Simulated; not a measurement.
# Magnetic state of GdP from several starts

Wanted: the moments of GdP and the energy of each order that was tried.

Main program and level: unnamed code; PBE with U = 6 eV on Gd f; plane-wave spin-polarised DFT, collinear, PAW, self-consistent single point; PAW set soft_1.

## 1. Set-up

Symmetry: Fm-3m, No. 225, cubic system. Conventional cell: a = 5.740 Å, b = 5.740 Å, c = 5.740 Å, α = 90.00°, β = 90.00°, γ = 90.00°. Gd has 6 P at 2.87 Å nearest. Nearest to P lie 6 Gd at 2.87 Å. Farther neighbours are not listed.

Structure file:

```cif
data_structure
_symmetry_space_group_name_H-M 'P 1'
_symmetry_Int_Tables_number 1
_cell_length_a 4.0587
_cell_length_b 4.0587
_cell_length_c 4.0587
_cell_angle_alpha 60.000
_cell_angle_beta 60.000
_cell_angle_gamma 60.000
_cell_volume 47.28
loop_
_atom_site_label
_atom_site_type_symbol
_atom_site_fract_x
_atom_site_fract_y
_atom_site_fract_z
_atom_site_occupancy
Gd1 Gd 0.00000 0.00000 0.00000 1
P2 P 0.50000 0.50000 0.50000 1
```

## 2. Order 1, typed as ferro +

The density is converged from the given moments; the state reached depends on that start.

All moments start parallel, the simplest order.

Input file input.yaml:

```yaml
crystal:
  lattice:
    - [0.0, 2.8699375197, 2.8699375197]
    - [2.8699375197, 0.0, 2.8699375197]
    - [2.8699375197, 2.8699375197, 0.0]
  atoms:
    - { symbol: Gd, position: [0.0, 0.0, 0.0], spin: 7.0 }
    - { symbol: P, position: [0.5, 0.5, 0.5] }
magnetization:
  spin_polarized: true
kpoints:
  mp_grid: { grid: [10, 10, 10] }
hamiltonian:
  xc: pbe
  hubbard:
    sites: [{ species: Gd, l: f, u_eff: 6.0 }]
    projectors: ortho-atomic
  pseudopotentials: { kind: paw, paw: { folder: soft_1 } }
scf:
  occupations: { method: fermi_dirac, width: 0.05 }
  lower_state_search: "off"
checkpoint:
  write: ground.run
  compress: false
  write_wavefunctions: false
  write_every: 100000
```

Command:

```bash
$ dft run input.yaml --threads 4 --pin off --max-ram 8192MiB --backend cpu --events-out ev --progress --plain --runs-dir out
```

Numbers of over 12 decimals in the logs are rounded to 6 here.

What it wrote:

```text
Engine: dft, aarch64-unknown-linux-gnu
Pseudopotentials: kind: paw
Pseudopotential: Gd, paw, valence charge 18, recommended cutoff 420 eV (normal), soft_1/Gd.paw
Pseudopotential: P, paw, valence charge 5, recommended cutoff 420 eV (normal), soft_1/P.paw
Functional definition: PBE
  parameter kappa = 0.804
  parameter beta = 0.066725
  exchange = pbe_x(kappa = kappa, mu = beta*pi^2/3)
  correlation = pbe_c(beta = beta)
Crystal: 2 atoms, lattice volume = 47.277 Å³
Basis set: ecut = 420 eV, 941 PW (Γ)
Bands: 19, of which v1, the nominal top of the filled ones, is band 12 counted from 1 (11 counted from 0)
Symmetry: 48 space group operations
Space group: Fm-3m (ITA 225), of the structure as read, at distance tolerance 3.6e-5 Å
Magnetic group: BNS 225.116 (UNI 1618), of the structure as read, at distance tolerance 3.6e-5 Å
k-points: 47 of 1000
Non-local potential: Gd, projectors of the file, l = 0: 3, l = 1: 2, l = 2: 2, l = 3: 3
Non-local potential: P, projectors of the file, l = 0: 2, l = 1: 2, l = 2: 1
PAW form: soft (Blöchl's): semilocal exchange-correlation on the pseudo side does not see the compensation charge
PAW one-centre angular grid: Gd, 590 points (default); XC on 64 Gauss nodes
PAW one-centre angular grid: P, 110 points (default); XC on 64 Gauss nodes
Initial density: superposition of atomic densities (chi_scale 0.1, normalization cell, long waves kept (reshape's long-wave potential 0.00 eV rms))
Starting moments: Σ|m| = 7 μB on 1 of 2 sites
Initial wavefunctions: pseudopotential atomic-orbital guess
Functional: x = pbe(κ = 0.804, μ = 0.219515), c = pbe(β = 0.066725)
SCF iter   1: F=—  HF=-10088.522907 eV  |F-HF|=—  |Δ(HF+E_count)|=         —  Δρ=2.44e-1 (↑1.90e-1 ↓2.44e-1)  dr2=1.47e0  dr2_m=2.04e1  M=7.043 μB ∫|m|=7.402 μB  β_m=1.00  ethr=3.10e-3  ⟨swp⟩=6.2  Hψ=9754  notcnv=0
preconditioner: auto → Kerker (q_TF=auto, 2.420 Å⁻¹)  [metal: Δε(μ)=0.019 eV  Ē_g=12.993 eV  σ=0.050 eV  W_gap=0.09  n_scr=14 (ndim 8)  ℏωp=24.7 eV  f_vac=0.000  D(μ)=0.30/eV (n_scr^D=0)]
spin=Collinear: Kerker preconditioning applied to the charge; magnetization (m = ρ↑ − ρ↓) channel mixes plain (no charge-response kernel on spin).
SCF iter   2: F=—  HF=-10085.612465 eV  |F-HF|=—  |Δ(HF+E_count)|=    2.91e0  Δρ=3.25e-2 (↑1.28e-2 ↓3.25e-2)  dr2=5.44e-1  dr2_m=1.23e-1  M=7.001 μB ∫|m|=7.305 μB  β_m=1.00  ethr=3.10e-3  ⟨swp⟩=2.8  Hψ=4462  notcnv=0  defer=102
SCF iter   3: F=—  HF=-10088.336786 eV  |F-HF|=—  |Δ(HF+E_count)|=    2.72e0  Δρ=5.75e-3 (↑5.31e-3 ↓5.75e-3)  dr2=4.74e-2  dr2_m=7.39e-4  M=6.996 μB ∫|m|=7.256 μB  β_m=0.30  ethr=2.36e-3  ⟨swp⟩=2.7  Hψ=3668  notcnv=0  defer=102
SCF iter   4: F=—  HF=-10089.954123 eV  |F-HF|=—  |Δ(HF+E_count)|=    1.62e0  Δρ=3.95e-3 (↑3.95e-3 ↓2.71e-3)  dr2=4.73e-3  dr2_m=2.96e-3  M=6.996 μB ∫|m|=7.251 μB  β_m=1.00  ethr=2.06e-4  ⟨swp⟩=3.1  Hψ=4438  notcnv=0  defer=103
SCF iter   5: F=—  HF=-10090.671110 eV  |F-HF|=—  |Δ(HF+E_count)|=   7.17e-1  Δρ=2.25e-3 (↑2.25e-3 ↓1.73e-3)  dr2=2.43e-3  dr2_m=4.43e-4  M=6.997 μB ∫|m|=7.238 μB  β_m=1.00  ethr=2.06e-5  ⟨swp⟩=2.6  Hψ=3819  notcnv=0  defer=103
SCF iter   6: F=—  HF=-10091.027540 eV  |F-HF|=—  |Δ(HF+E_count)|=   3.56e-1  Δρ=9.59e-4 (↑9.07e-4 ↓9.59e-4)  dr2=3.85e-4  dr2_m=1.55e-4  M=6.997 μB ∫|m|=7.232 μB  β_m=0.30  ethr=1.06e-5  ⟨swp⟩=2.5  Hψ=3567  notcnv=0  defer=102
Mixer restart at iter 6: flushing history
spin-set hold released at iteration 6 (site moments contracting): the magnetisation degrees of freedom join the quasi-Newton model from the next iteration; the mixer history was flushed
SCF iter   7: F=—  HF=-10091.199482 eV  |F-HF|=—  |Δ(HF+E_count)|=   1.72e-1  Δρ=1.29e-3 (↑7.88e-4 ↓1.29e-3)  dr2=6.53e-4  dr2_m=2.17e-4  M=6.997 μB ∫|m|=7.231 μB  β_m=0.65  ethr=1.68e-6  ⟨swp⟩=2.2  Hψ=3218  notcnv=0  defer=102
SCF iter   8: F=—  HF=-10091.372808 eV  |F-HF|=—  |Δ(HF+E_count)|=   1.73e-1  Δρ=1.59e-3 (↑1.59e-3 ↓3.66e-4)  dr2=5.55e-4  dr2_m=4.10e-4  M=6.997 μB ∫|m|=7.225 μB  β_m=0.58  ethr=1.68e-6  ⟨swp⟩=3.6  Hψ=4934  notcnv=0  defer=99
SCF iter   9: F=—  HF=-10091.372239 eV  |F-HF|=—  |Δ(HF+E_count)|=   5.69e-4  Δρ=4.20e-4 (↑4.20e-4 ↓3.37e-4)  dr2=2.64e-6  dr2_m=6.17e-5  M=6.997 μB ∫|m|=7.226 μB  β_m=0.74  ethr=1.68e-6  ⟨swp⟩=2.4  Hψ=3326  notcnv=0  defer=98
SCF iter  10: F=—  HF=-10091.372303 eV  |F-HF|=—  |Δ(HF+E_count)|=   6.46e-5  Δρ=1.76e-4 (↑1.76e-4 ↓7.76e-5)  dr2=3.61e-6  dr2_m=6.75e-6  M=6.997 μB ∫|m|=7.227 μB  β_m=0.87  ethr=1.15e-8  ⟨swp⟩=2.1  Hψ=2898  notcnv=0  defer=98
SCF iter  11: F=—  HF=-10091.372307 eV  |F-HF|=—  |Δ(HF+E_count)|=   3.93e-6  Δρ=1.09e-5 (↑1.09e-5 ↓6.94e-6)  dr2=1.08e-7  dr2_m=9.56e-9  M=6.997 μB ∫|m|=7.227 μB  β_m=0.93  ethr=1.15e-8  ⟨swp⟩=2.1  Hψ=2770  notcnv=0  defer=98
SCF iter  12: F=-10091.372307 eV  HF=-10091.372307 eV  |F-HF|=5.76e-9  |Δ(HF+E_count)|=   4.47e-8  Δρ=2.18e-6 (↑1.90e-6 ↓2.18e-6)  dr2=5.35e-9  dr2_m=4.55e-10  M=6.997 μB ∫|m|=7.227 μB  ethr=4.35e-10  ⟨swp⟩=7.9  Hψ=7256  notcnv=0
SCF 1 converged in 12 iterations: F = -10091.372307 eV  dr2 = 5.35e-9
  greatest PAW one-centre occupation: 0.997 electrons in one spin orbital (limit 2), on the Gd atom at site 0 (counted from 0), in its partial waves of l = 0
SCF converged after 12 iterations
Magnetization: 6.9974 μB (14.9987 up, 8.0013 down)
Absolute magnetization: 7.2270 μB (∫|ρ↑−ρ↓|, with the PAW one-centre terms)
Spin contamination: 0.0251 ħ² per cell (⟨S²⟩ above its minimum at these occupations)
Per-site moments (μB) at R_I (Å): [(7.010715, 1.183849), (-0.106514, 1.183849)]
Free energy (F): -10091.372307 eV
Harris-Foulkes:  -10091.372307 eV  (|F-HF|=5.76e-9)
Internal energy: -10091.370690 eV  (E = F + TS)
E sigma→0 (E₀):  -10091.371499 eV
Entropy (-TS):   -0.001617 eV (-0.809 meV/atom)
Fermi energy:    10.908704 eV
--- Per-component energies (eV) ---
  E_band       = -45.940180
  E_kinetic    = 426.197759
  E_local      = -2354.412989  (includes V_loc(G=0)·N_el)
  E_nonlocal   = 479.085989
  E_hartree    = 966.175294
  E_xc         = -290.572193
  E_vxc        = -279.932511  (∫ρ·V_xc dr)
  E_hubbard    = 0.129065  (on-site DFT+U / exact-exchange correction)
  E_vhub       = -20.823944  (the Hubbard potential's part of the band-sum identity)
  E_paw        = -7064.820587  (= ΣΔE_a)
  E_vpaw       = -228.404913  (= ΣTr[D̂ρ^β])
  E_aug_tail   = 0.000000  (compensation charges beyond the density's cutoff)
  E_ewald      = -2253.153029
  E_smearing   = -0.001617  (= −TS)
  E_closure    = -0.000000  (closes the sum)
  Σ components = -10091.372307   (vs F -10091.372307, Δ=0.00e0)
Occupation matrices written to <dir>
```

It took 3 s on 4 threads of Arm Neoverse V1, shared host; peak memory 0.4 GiB.

Site moment by atom:

| atom | site moment (μB) |
| --- | --- |
| Gd1 | 7.01 |
| P2 | -0.11 |

The run ends ferromagnetic, with moments up to 7.01 μB.

## 3. Run 2 (antiferro q=(0,0,1/2) +−)

Wavevectors q are in fractions of the reciprocal vectors of the first cell as typed.

Opposed moments come next; the k mesh has the same density, so that energies compare.

This order needs a doubled cell of 4 atoms.

input.yaml, the sections that differ from step 2:

```yaml
crystal:
  lattice:
    - [0.0, 2.8699375197, 2.8699375197]
    - [2.8699375197, 0.0, 2.8699375197]
    - [5.7398750394, 5.7398750394, 0.0]
  atoms:
    - { symbol: Gd, position: [0.0, 0.0, 0.0], spin: 7.0 }
    - { symbol: Gd, position: [0.0, 0.0, 0.5], spin: -7.0 }
    - { symbol: P, position: [0.5, 0.5, 0.25] }
    - { symbol: P, position: [0.5, 0.5, 0.75] }
kpoints:
  mp_grid: { grid: [10, 10, 5] }
# magnetization, hamiltonian, scf, checkpoint: as in step 2
```

What it wrote:

```text
[...]
Crystal: 4 atoms, lattice volume = 94.553 Å³
Basis set: ecut = 420 eV, 1853 PW (Γ)
Bands: 36, of which v1, the nominal top of the filled ones, is band 23 counted from 1 (22 counted from 0)
Symmetry: 12 space group operations
[...]
k-points: 58 of 500
[...]
Starting moments: Σ|m| = 14 μB on 2 of 4 sites
Starting magnetic order: antiferromagnet; a translation exchanges its spin sublattices: spin-degenerate at every k-point
[...]
SCF iter   1: F=—  HF=-20177.304087 eV  |F-HF|=—  |Δ(HF+E_count)|=         —  Δρ=2.19e-1 (↑2.19e-1 ↓2.19e-1)  dr2=2.81e0  dr2_m=4.09e1  M=0.000 μB ∫|m|=14.838 μB  β_m=1.00  ethr=3.10e-3  ⟨swp⟩=6.1  Hψ=10004  notcnv=0  defer=28
[...]
spin=Collinear: Resta preconditioning applied to the charge; magnetization (m = ρ↑ − ρ↓) channel mixes plain (no charge-response kernel on spin).
SCF iter   2: F=—  HF=-20171.053240 eV  |F-HF|=—  |Δ(HF+E_count)|=    6.25e0  Δρ=2.39e-2 (↑2.39e-2 ↓2.39e-2)  dr2=8.69e-1  dr2_m=2.41e-1  M=0.000 μB ∫|m|=14.599 μB  β_m=1.00  ethr=3.10e-3  ⟨swp⟩=3.3  Hψ=4906  notcnv=0  defer=249
[...]
SCF iter  17: F=-20182.753638 eV  HF=-20182.753638 eV  |F-HF|=3.88e-9  |Δ(HF+E_count)|=   7.37e-8  Δρ=1.15e-6 (↑1.15e-6 ↓1.15e-6)  dr2=1.07e-9  dr2_m=8.02e-10  M=0.000 μB ∫|m|=14.419 μB  ethr=8.85e-11  ⟨swp⟩=3.1  Hψ=4523  notcnv=0
SCF 1 converged in 17 iterations: F = -20182.753638 eV  dr2 = 1.07e-9
[...]
SCF converged after 17 iterations
Magnetization: 0.0000 μB (23.0000 up, 23.0000 down)
Absolute magnetization: 14.4198 μB (∫|ρ↑−ρ↓|, with the PAW one-centre terms)
[...]
Per-site moments (μB) at R_I (Å): [(7.030823, 1.183849), (-7.030823, 1.183849), (1.3646812430552746e-17, 1.183849), (-3.601340394128558e-17, 1.183849)]
Free energy (F): -20182.753638 eV
[...]
Internal energy: -20182.749979 eV  (E = F + TS)
E sigma→0 (E₀):  -20182.751809 eV
Entropy (-TS):   -0.003660 eV (-0.915 meV/atom)
Fermi energy:    10.927686 eV
[...]
Occupation matrices written to <dir>
```

Run time: 6.8 s. Hardware: 4 threads; peak memory 0.68 GiB.

Site moment by atom:

| atom | site moment (μB) |
| --- | --- |
| Gd1 | 7.03 |
| Gd2 | -7.03 |
| P3 | 0.00 |
| P4 | 0.00 |

The run ends antiferromagnetic, with moments up to 7.03 μB, 2.26 meV an atom below the first run in free energy.

## 4. Start 3: antiferro q=(0,1/2,1/2) +−

A self-consistent run from these starting moments shows which magnetic state they lead to.

This order needs a doubled cell of 4 atoms.

This run holds the same structure in another cell (b 4.059 → 8.117 Å, c 8.117 → 7.030 Å, α 60.0 → 30.0°, β 60.0 → 54.7°).

input.yaml, the sections that differ from step 3:

```yaml
crystal:
  lattice:
    - [0.0, 2.8699375197, 2.8699375197]
    - [5.7398750394, 0.0, 5.7398750394]
    - [5.7398750394, 2.8699375197, 2.8699375197]
  atoms:
    - { symbol: Gd, position: [0.0, 0.0, 0.0], spin: 7.0 }
    - { symbol: Gd, position: [0.0, 0.5, 0.0], spin: -7.0 }
    - { symbol: P, position: [0.5, 0.0, 0.5] }
    - { symbol: P, position: [0.5, 0.5, 0.5] }
kpoints:
  mp_grid: { grid: [10, 5, 10] }
# magnetization, hamiltonian, scf, checkpoint: as in step 3
```

What it wrote:

```text
[...]
Absolute magnetization: 14.3645 μB (∫|ρ↑−ρ↓|, with the PAW one-centre terms)
[...]
Per-site moments (μB) at R_I (Å): [(7.019301, 1.183849), (-7.019301, 1.183849), (0.040012, 1.183849), (-0.040012, 1.183849)]
Free energy (F): -20182.745963 eV
[...]
Internal energy: -20182.742416 eV  (E = F + TS)
E sigma→0 (E₀):  -20182.744189 eV
Entropy (-TS):   -0.003546 eV (-0.887 meV/atom)
Fermi energy:    10.916997 eV
[...]
Occupation matrices written to <dir>
[key lines of the parts left out:]
SCF converged after 12 iterations
Magnetization: 0.0000 μB (23.0000 up, 23.0000 down)
```

Run time: 5.4 s. Hardware: 4 threads; peak memory 0.69 GiB.

Site moment by atom:

| atom | site moment (μB) |
| --- | --- |
| Gd1 | 7.02 |
| Gd2 | -7.02 |
| P3 | 0.04 |
| P4 | -0.04 |

The run ends antiferromagnetic, with moments up to 7.02 μB, 0.337 meV an atom below the first run in free energy.

## 5. The states side by side

Lowest of the starts tried; no proof of the ground state. Ranking, by row:

| typed order | final state | order kept | energy over the lowest (meV an atom) | energy (meV a magnetic atom) | largest moment (μB) | net moment (μB a cell) | atoms |
| --- | --- | --- | --- | --- | --- | --- | --- |
| antiferro q=(0,0,1/2) +- | antiferromagnetic | yes | 0 | 0 | 7.031 | 0 | 4 |
| antiferro q=(0,1/2,1/2) +- | antiferromagnetic | yes | 1.919 | 3.838 | 7.019 | 0 | 4 |
| ferro + | ferromagnetic | yes | 2.256 | 4.512 | 7.011 | 6.997 | 2 |

## 6. Check by the couplings

Couplings from a run on the lowest state (constrained moments), the nearest shells, then any above a tenth of the largest J:

| pair | distance (Å) | mean J (meV) | range within the shell (meV) |
| --- | --- | --- | --- |
| Gd–Gd | 4.06 | 0.0683 | 0.034 |
| Gd–Gd | 5.74 | -0.386 | 0 |
| Gd–Gd | 7.03 | -0.0120 | 0 |
| Gd–Gd | 8.12 | 0.0242 | 0 |
| Gd–Gd | 9.08 | -0.00698 | 0 |
| Gd–Gd | 9.94 | 0.00287 | 0 |

With E = −Σ J e·e over ordered pairs, summed pair by pair out to 10.74 Å, the orders cost (meV a magnetic atom):

| typed order | self-consistent | from the couplings |
| --- | --- | --- |
| antiferro q=(0,0,1/2) +- | 0.0 | 0.0 |
| antiferro q=(0,1/2,1/2) +- | 3.8 | 4.9 |
| ferro + | 4.5 | 4.5 |

## 7. Outcome

```
lowest state found                : antiferromagnetic (typed antiferro q=(0,0,1/2) +−)
largest site moment in that state : 7.03 μB
net moment a cell in that state   : 0 μB
next state                        : antiferromagnetic, 3.84 meV a magnetic atom higher
```

**Reading.** Of the runs that finished, the antiferromagnetic state from the start «antiferro q=(0,0,1/2) +−» lies lowest, with moments up to 7.03 μB, 3.8 meV a magnetic atom below the next, another antiferromagnetic state. The moments on Gd change by no more than 1 % between the orders, so they keep their size. The couplings rank the orders otherwise than the self-consistent runs; why was not tested.

What this leaves open: Only free energies at a smearing of 0.05 eV are compared; with states at the Fermi level the differences shift at zero width. Only 3 distinct end states were reached, which is no proof of the ground state: further patterns and wavevectors are not in the ranking. The cell is a computed entry of a database, at its computed volume; whether it is the phase that this substance takes at low temperature was not checked, so the results belong to this structure alone. The program's own search for lower states was off in the run that this rests on. The 4f shell is half filled, so it carries no orbital moment to first order.

[Logs and program files are shortened in this print: banners, set-up blocks, solver, clock and traceback lines can be left out without a mark of their own.]

[Logs are printed without paths, hosts, clocks, repeated set-up lines and the standing remarks that a program may print on its own settings, such as how far it seeks lower states.]

[Hosts, paths, dates, database ids (printed as entryN), source tags and the programs' standing remarks are cut or masked in the printed files.]

[Where a cell is said to come from a database of computed structures, the database is the Materials Project.]
